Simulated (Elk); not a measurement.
## EuZn2Sb2: moments or none

Aim: find out whether EuZn2Sb2 carries moments when they start parallel, and what they gain.

Program: Elk 11.2.3 (patched build). Level of theory: PBE; all-electron APW+lo, Dirac cores, scalar-relativistic bands. Results are calculated unless marked as measured.

The experiments to compare with:

“Observation of paramagnetic spin-degeneracy lifting in EuZn2Sb2” (2024, arxiv:2407.14481) reports for EuZn2Sb2, trigonal, by SQUID magnetisation (single crystal grown from Zn-Sb flux, 1.72 K): moment (saturated moment per Eu, field in ab plane above 3.4 T) 6.59 μB [field-polarised saturation moment converted from 70 emu/g, not the zero-field ordered …].

## (1) Starting point

Symmetry: P-3m1, No. 164, trigonal system. Conventional cell: a = 4.511 Å, b = 4.511 Å, c = 7.523 Å, α = 90.00°, β = 90.00°, γ = 120.00°. Eu has 6 Sb at 3.29 Å nearest. Nearest to Zn lie 4 Sb at 2.70 to 2.79 Å. Sb has 4 Zn at 2.70 to 2.79 Å and 3 Eu at 3.29 Å nearest. Farther neighbours are not listed.

The cell comes from a database of computed structures and need not be the stable phase.

## (2) Run 1 (ferro +)

Parallel moments need no larger cell; this start tests for a ferromagnetic state only.

The last three numbers of an atom's line are a seed field in its sphere. It points against the wanted moment and shrinks by the factor reducebf each loop.

The input, elk.in:

```
tasks
  0
  33
  73

xctype
  20

reducebf
  0.6

epsengy
  1e-05

maxscl
  100

rgkmax
  7.0

nempty
  12

swidth
  0.003

lmaxi
  3

spinpol
  .true.

sppath
  './'

avec
  8.52429992479 0.00000000000 0.00000000000
  -4.26214996249 7.38226028448 0.00000000000
  0.00000000000 0.00000000000 14.21555198336

atoms
  3
  'Eu.in'
  1
  0.0000000000 0.0000000000 0.0000000000   0.000000 0.000000 -0.500000
  'Zn.in'
  2
  0.6666666700 0.3333333300 0.3615029900   0.000000 0.000000 0.000000
  0.3333333300 0.6666666700 0.6384970100   0.000000 0.000000 0.000000
  'Sb.in'
  2
  0.6666666700 0.3333333300 0.7325743300   0.000000 0.000000 0.000000
  0.3333333300 0.6666666700 0.2674256700   0.000000 0.000000 0.000000

ngridk
  6 6 6

plot3d
  0 0 0
  1 0 0
  0 1 0
  0 0 1
  23 23 38
```

On the command line:

```
> OMP_NUM_THREADS=2 elk
```

Numbers of over 12 decimals in the logs are rounded to 6 here.

The log of the run:

```text
Warning(gndstate): core states of species 3 leak from the muffin-tin :   0.7959045239E-03

--- INFO.OUT ---
┌─────────────────────────┐
│ Elk code version 11.2.3 │
└─────────────────────────┘

All units are atomic (Hartree, Bohr, etc.)

┌─────────────────────────────────────────────────┐
│ Ground-state run starting from atomic densities │
└─────────────────────────────────────────────────┘

Lattice vectors :
   8.524299925       0.000000000       0.000000000
  -4.262149962       7.382260284       0.000000000
   0.000000000       0.000000000       14.21555198

Reciprocal lattice vectors :
  0.7370910647      0.4255597246      -0.000000000
   0.000000000      0.8511194492       0.000000000
   0.000000000      -0.000000000      0.4419937625

Unit cell volume      :    894.5647957
Brillouin zone volume :   0.2772859100

Muffin-tin inner radius fraction :   0.1000000000E-01

Nuclei treated as point charges

Species : 1 (Eu)
 parameters loaded from : Eu.in
 name : europium
 nuclear charge    :   -63.00000000
 electronic charge :    63.00000000
 atomic mass :    277013.4259
 muffin-tin radius :    2.800000000
 number of radial points in muffin-tin :   1393
 inner part over the whole radius :   0.9899008687E-02
 number on inner part of muffin-tin    :    997
 approximate nuclear radius :   0.9548609764E-04
 number of mesh points to nuclear radius :    510
 atomic positions (lattice), magnetic fields (Cartesian) :
  1 :   0.00000000  0.00000000  0.00000000    0.00000000  0.00000000 -0.50000000

Species : 2 (Zn)
 parameters loaded from : Zn.in
 name : zinc
 nuclear charge    :   -30.00000000
 electronic charge :    30.00000000
 atomic mass :    119233.3130
 muffin-tin radius :    2.400000000
 number of radial points in muffin-tin :    993
 inner part over the whole radius :   0.9843840322E-02
 number on inner part of muffin-tin    :    701
 approximate nuclear radius :   0.7484757725E-04
 number of mesh points to nuclear radius :    337
 atomic positions (lattice), magnetic fields (Cartesian) :
  1 :  -0.33333333  0.33333333  0.36150299    0.00000000  0.00000000  0.00000000
  2 :   0.33333333 -0.33333333 -0.36150299    0.00000000  0.00000000  0.00000000

Species : 3 (Sb)
 parameters loaded from : Sb.in
 name : antimony
 nuclear charge    :   -51.00000000
 electronic charge :    51.00000000
 atomic mass :    221954.9021
 muffin-tin radius :    2.600000000
 number of radial points in muffin-tin :   1193
 inner part over the whole radius :   0.9886087340E-02
 number on inner part of muffin-tin    :    850
 approximate nuclear radius :   0.8886795689E-04
 number of mesh points to nuclear radius :    429
 atomic positions (lattice), magnetic fields (Cartesian) :
  1 :  -0.33333333  0.33333333 -0.26742567    0.00000000  0.00000000  0.00000000
  2 :   0.33333333 -0.33333333  0.26742567    0.00000000  0.00000000  0.00000000

Total number of atoms per unit cell :    5
Total muffin-tin volume :    355.0083474
 ratio of muffin-tin to unit cell volume :   0.3968503446

Spin treatment :
 spin-polarised
 global magnetic field (Cartesian) :    0.000000000       0.000000000       0.000000000
 collinear magnetisation in z-direction

Number of Bravais lattice symmetries :   24
Number of crystal symmetries         :   12
Crystal has inversion symmetry
Real symmetric eigensolver will be used

k-point grid :      6     6     6
k-point offset :    0.000000000       0.000000000       0.000000000
k-point set is reduced with full crystal symmetry group
Total number of k-points :       34

Muffin-tin radius times maximum |G+k| :    7.000000000
 using average radius
Maximum |G+k| for APW functions       :    2.734375000
Maximum (1/2)|G+k|²                   :    3.738403320
Maximum |G| for potential and density :    12.00000000
Constant for pseudocharge density :    8
 order of it for each species :   15  15  15
 order of it for pair densities of each species (exact exchange by exxq0 0: 15) :   12   8  10
Radial integration step length :    1

G-vector grid sizes :     35    35    56
Number of G-vectors :    26095

Maximum angular momentum used for
 APW functions            :    8
 outer part of muffin-tin :    6
 inner part of muffin-tin :    3

Total nuclear charge    :   -225.0000000
Total core charge       :    142.0000000
Total valence charge    :    83.00000000
Total excess charge     :    0.000000000
Total electronic charge :    225.0000000

Effective Wigner radius, rₛ :   0.9827586881

Number of empty states         :     60
Total number of valence states :    204
Total number of core states    :    142

Third-order local-orbitals added for an l without core states : T
Total number of local-orbitals :    108

Exchange-correlation functional :     20     0     0
 Perdew-Burke-Ernzerhof, Phys. Rev. Lett. 77, 3865 (1996)
 gradient requirement :    1
 generalised gradient approximation (GGA)

Smearing type :    3
 Fermi-Dirac
Smearing width :   0.3000000000E-02
Effective electronic temperature (K) :    947.3250744

Mixing type :    3
 Broyden mixing, J. Phys. A: Math. Gen. 17, L317 (1984)

Kohn-Sham potential initialised from atomic data

┌──────────────────────────────┐
│ Self-consistent loop started │
└──────────────────────────────┘

┌─────────────────┐
│ Loop number : 1 │
└─────────────────┘

Energies :
 Fermi                       :     0.136396
 sum of occupied eigenvalues :     -16612.875990619
 electron kinetic            :      29124.479383271
 core electron kinetic       :      28236.142107623
 Coulomb                     :     -55809.959750829
 Coulomb potential           :     -44811.691364187
 nuclear-nuclear             :     -2637.5295104552
 electron-nuclear            :     -61586.964422475
 Hartree                     :      8414.5341821013
 Madelung                    :     -33404.114068735
 xc potential                :     -925.19516814423
 xc effective B-field        :    -0.484911
 external B-field            :      0.000000
 exchange                    :     -715.13897732726
 correlation                 :     -11.970369116174
 electron entropic           :    -0.64418123158545E-02
 total energy                :     -27412.596155814
 (external B-field energy excluded from total)

Density of states at Fermi energy :    196.3828788
 (states/Hartree/unit cell)

Estimated indirect band gap :   0.1530513970E-02
 from k-point 30 to k-point 19
Estimated direct band gap   :   0.2624583000E-02
 at k-point 30

Charges :
 core                        :    142.0000000
 valence                     :    83.00000000
 interstitial                :    8.421515584
 muffin-tins (core leakage)
  species : 1 (Eu)
   atom 1                    :    60.50430996     (  0.1912577207E-04)
  species : 2 (Zn)
[...]
species : 3 (Sb)
   atom 1                    :  -0.4713879397E-02
   atom 2                    :  -0.4713879397E-02
 total in muffin-tins        :    6.191471758
 total moment                :    6.468591359

┌─────────────────┐
│ Loop number : 2 │
└─────────────────┘

Energies :
 Fermi                       :     0.133523
 sum of occupied eigenvalues :     -16613.073498069
 electron kinetic            :      29124.382974851
 core electron kinetic       :      28233.692983177
 Coulomb                     :     -55812.541582868
 Coulomb potential           :     -44807.184311615
 nuclear-nuclear             :     -2637.5295104552
 electron-nuclear            :     -61596.644917732
 Hartree                     :      8421.6328453192
 Madelung                    :     -33408.949427061
 xc potential                :     -929.79006361542
 xc effective B-field        :    -0.505970
 external B-field            :      0.000000
 exchange                    :     -715.35147671311
 correlation                 :     -11.971699467796
 electron entropic           :    -0.56489596089653E-02
 total energy                :     -27415.487433158
 (external B-field energy excluded from total)

Density of states at Fermi energy :    166.4288992
 (states/Hartree/unit cell)

Estimated indirect band gap :   0.1592563877E-02
 from k-point 20 to k-point 8
Estimated direct band gap   :   0.4141139769E-02
 at k-point 8

Charges :
 core                        :    142.0000000
 valence                     :    83.00000000
 interstitial                :    8.345987423
 muffin-tins (core leakage)
  species : 1 (Eu)
   atom 1                    :    60.62284272     (  0.1900302939E-04)
  species : 2 (Zn)
   atom 1                    :    28.71488402     (  0.8437146392E-04)
   atom 2                    :    28.71488402     (  0.8437146392E-04)
  species : 3 (Sb)
   atom 1                    :    49.30070092     (  0.8081400848E-03)
   atom 2                    :    49.30070092     (  0.8081400848E-03)
 total in muffin-tins        :    216.6540126
 total calculated charge     :    224.9975574
 total charge                :    225.0000000
 error                       :   0.2442605670E-02

Moments :
 interstitial                :   0.2607384515
 muffin-tins
  species : 1 (Eu)
   atom 1                    :    6.311280218
  species : 2 (Zn)
   atom 1                    :   0.7260280431E-02
   atom 2                    :   0.7260280431E-02
  species : 3 (Sb)
   atom 1                    :  -0.6856873316E-02
   atom 2                    :  -0.6856873316E-02
 total in muffin-tins        :    6.312087032
 total moment                :    6.572825484

RMS change in Kohn-Sham potential (target) :    2.455666699     (  0.1000000000E-05)
Absolute change in total energy (target)   :    2.891277344     (  0.1000000000E-04)

[... loops 3 to 22 left out ...]

┌──────────────────┐
│ Loop number : 23 │
└──────────────────┘

Energies :
 Fermi                       :     0.210409
 sum of occupied eigenvalues :     -16594.249317010
 electron kinetic            :      29141.769259350
 core electron kinetic       :      28235.634904069
 Coulomb                     :     -55825.286777991
 Coulomb potential           :     -44785.438824246
 nuclear-nuclear             :     -2637.5295104552
 electron-nuclear            :     -61643.712158050
 Hartree                     :      8455.9548905146
 Madelung                    :     -33432.567365868
 xc potential                :     -949.98122307094
 xc effective B-field        :    -0.598528
 external B-field            :      0.000000
 exchange                    :     -716.55474598684
 correlation                 :     -11.979919375879
 electron entropic           :    -0.14406266959814E-02
 total energy                :     -27412.053624630
 (external B-field energy excluded from total)

Density of states at Fermi energy :    35.67701119
 (states/Hartree/unit cell)

Estimated indirect band gap :   0.2456773366E-02
 from k-point 1 to k-point 4
Estimated direct band gap   :   0.8169503114E-02
 at k-point 8

Charges :
 core                        :    142.0000000
 valence                     :    83.00000000
 interstitial                :    7.874248306
 muffin-tins (core leakage)
  species : 1 (Eu)
   atom 1                    :    61.07257480     (  0.1824107811E-04)
  species : 2 (Zn)
   atom 1                    :    28.85958016     (  0.8069288567E-04)
   atom 2                    :    28.85958016     (  0.8069288567E-04)
  species : 3 (Sb)
   atom 1                    :    49.16700828     (  0.7959045332E-03)
   atom 2                    :    49.16700828     (  0.7959045332E-03)
 total in muffin-tins        :    217.1257517
 total calculated charge     :    224.9976655
 total charge                :    225.0000000
 error                       :   0.2334502609E-02

Moments :
 interstitial                :   0.1725219939
 muffin-tins
  species : 1 (Eu)
   atom 1                    :    6.842150109
  species : 2 (Zn)
   atom 1                    :  -0.5671252417E-02
   atom 2                    :  -0.5671252417E-02
  species : 3 (Sb)
   atom 1                    :  -0.3431066639E-01
   atom 2                    :  -0.3431066639E-01
 total in muffin-tins        :    6.762186272
 total moment                :    6.934708266

RMS change in Kohn-Sham potential (target) :   0.8133355278E-07 (  0.1000000000E-05)
Absolute change in total energy (target)   :   0.7195165381E-05 (  0.1000000000E-04)

Convergence targets achieved

┌──────────────────┐
│ Loop number : 24 │
└──────────────────┘

Energies :
 Fermi                       :     0.210409
 sum of occupied eigenvalues :     -16594.249321550
 electron kinetic            :      29141.769261665
 core electron kinetic       :      28235.634904948
 Coulomb                     :     -55825.286779630
 Coulomb potential           :     -44785.438823889
 nuclear-nuclear             :     -2637.5295104552
 electron-nuclear            :     -61643.712162007
 Hartree                     :      8455.9548928317
 Madelung                    :     -33432.567367686
 xc potential                :     -949.98123091432
 xc effective B-field        :    -0.598528
 external B-field            :      0.000000
 exchange                    :     -716.55474597507
 correlation                 :     -11.979919382397
 electron entropic           :    -0.14406283180263E-02
 total energy                :     -27412.053623951
 (external B-field energy excluded from total)

Density of states at Fermi energy :    35.67705559
 (states/Hartree/unit cell)

Estimated indirect band gap :   0.2456820146E-02
 from k-point 1 to k-point 4
Estimated direct band gap   :   0.8169518922E-02
 at k-point 8

Charges :
 core                        :    142.0000000
 valence                     :    83.00000000
 interstitial                :    7.874248456
 muffin-tins (core leakage)
  species : 1 (Eu)
   atom 1                    :    61.07257481     (  0.1824107689E-04)
  species : 2 (Zn)
   atom 1                    :    28.85958012     (  0.8069288617E-04)
   atom 2                    :    28.85958012     (  0.8069288617E-04)
  species : 3 (Sb)
   atom 1                    :    49.16700825     (  0.7959045239E-03)
   atom 2                    :    49.16700825     (  0.7959045239E-03)
 total in muffin-tins        :    217.1257515
 total calculated charge     :    224.9976655
 total charge                :    225.0000000
 error                       :   0.2334502632E-02

Moments :
 interstitial                :   0.1725230758
 muffin-tins
  species : 1 (Eu)
   atom 1                    :    6.842149463
  species : 2 (Zn)
   atom 1                    :  -0.5671008493E-02
   atom 2                    :  -0.5671008493E-02
  species : 3 (Sb)
   atom 1                    :  -0.3431112816E-01
   atom 2                    :  -0.3431112816E-01
 total in muffin-tins        :    6.762185190
 total moment                :    6.934708266

┌──────────────────────────────┐
│ Self-consistent loop stopped │
└──────────────────────────────┘

Warning : core states of species 3 leak from the muffin-tin :   0.7959045239E-03

Wrote STATE.OUT
```

Elapsed: 13 min, on 2 threads of Arm Neoverse V2, shared host; peak memory 0.43 GiB; 27 min of CPU time.

Spin moment in the muffin-tin sphere by atom:

| atom | spin moment in the muffin-tin sphere (μB) |
| --- | --- |
| Eu1 | 6.84 |
| Zn2 | -0.01 |
| Zn3 | -0.01 |
| Sb4 | -0.03 |
| Sb5 | -0.03 |

This step gave:

```
density of states at the Fermi level : 1.311 states/eV/cell
moment between the spheres           : 0.1725 μB
magnetization                        : 6.935 μB
final state                          : ferromagnetic
```

After 24 cycles the largest moment stands at 6.84 μB.

(Part 1 of 2 ends here.)

[Logs and program files are shortened in this print: banners, set-up blocks, solver, clock and traceback lines can be left out without a mark of their own.]

[Logs are printed without paths, hosts, clocks, repeated set-up lines and the standing remarks that a program may print on its own settings, such as how far it seeks lower states.]

[Hosts, paths, dates, database ids (printed as entryN), source tags and the programs' standing remarks are cut or masked in the printed files.]

[Where a cell is said to come from a database of computed structures, the database is the Materials Project.]
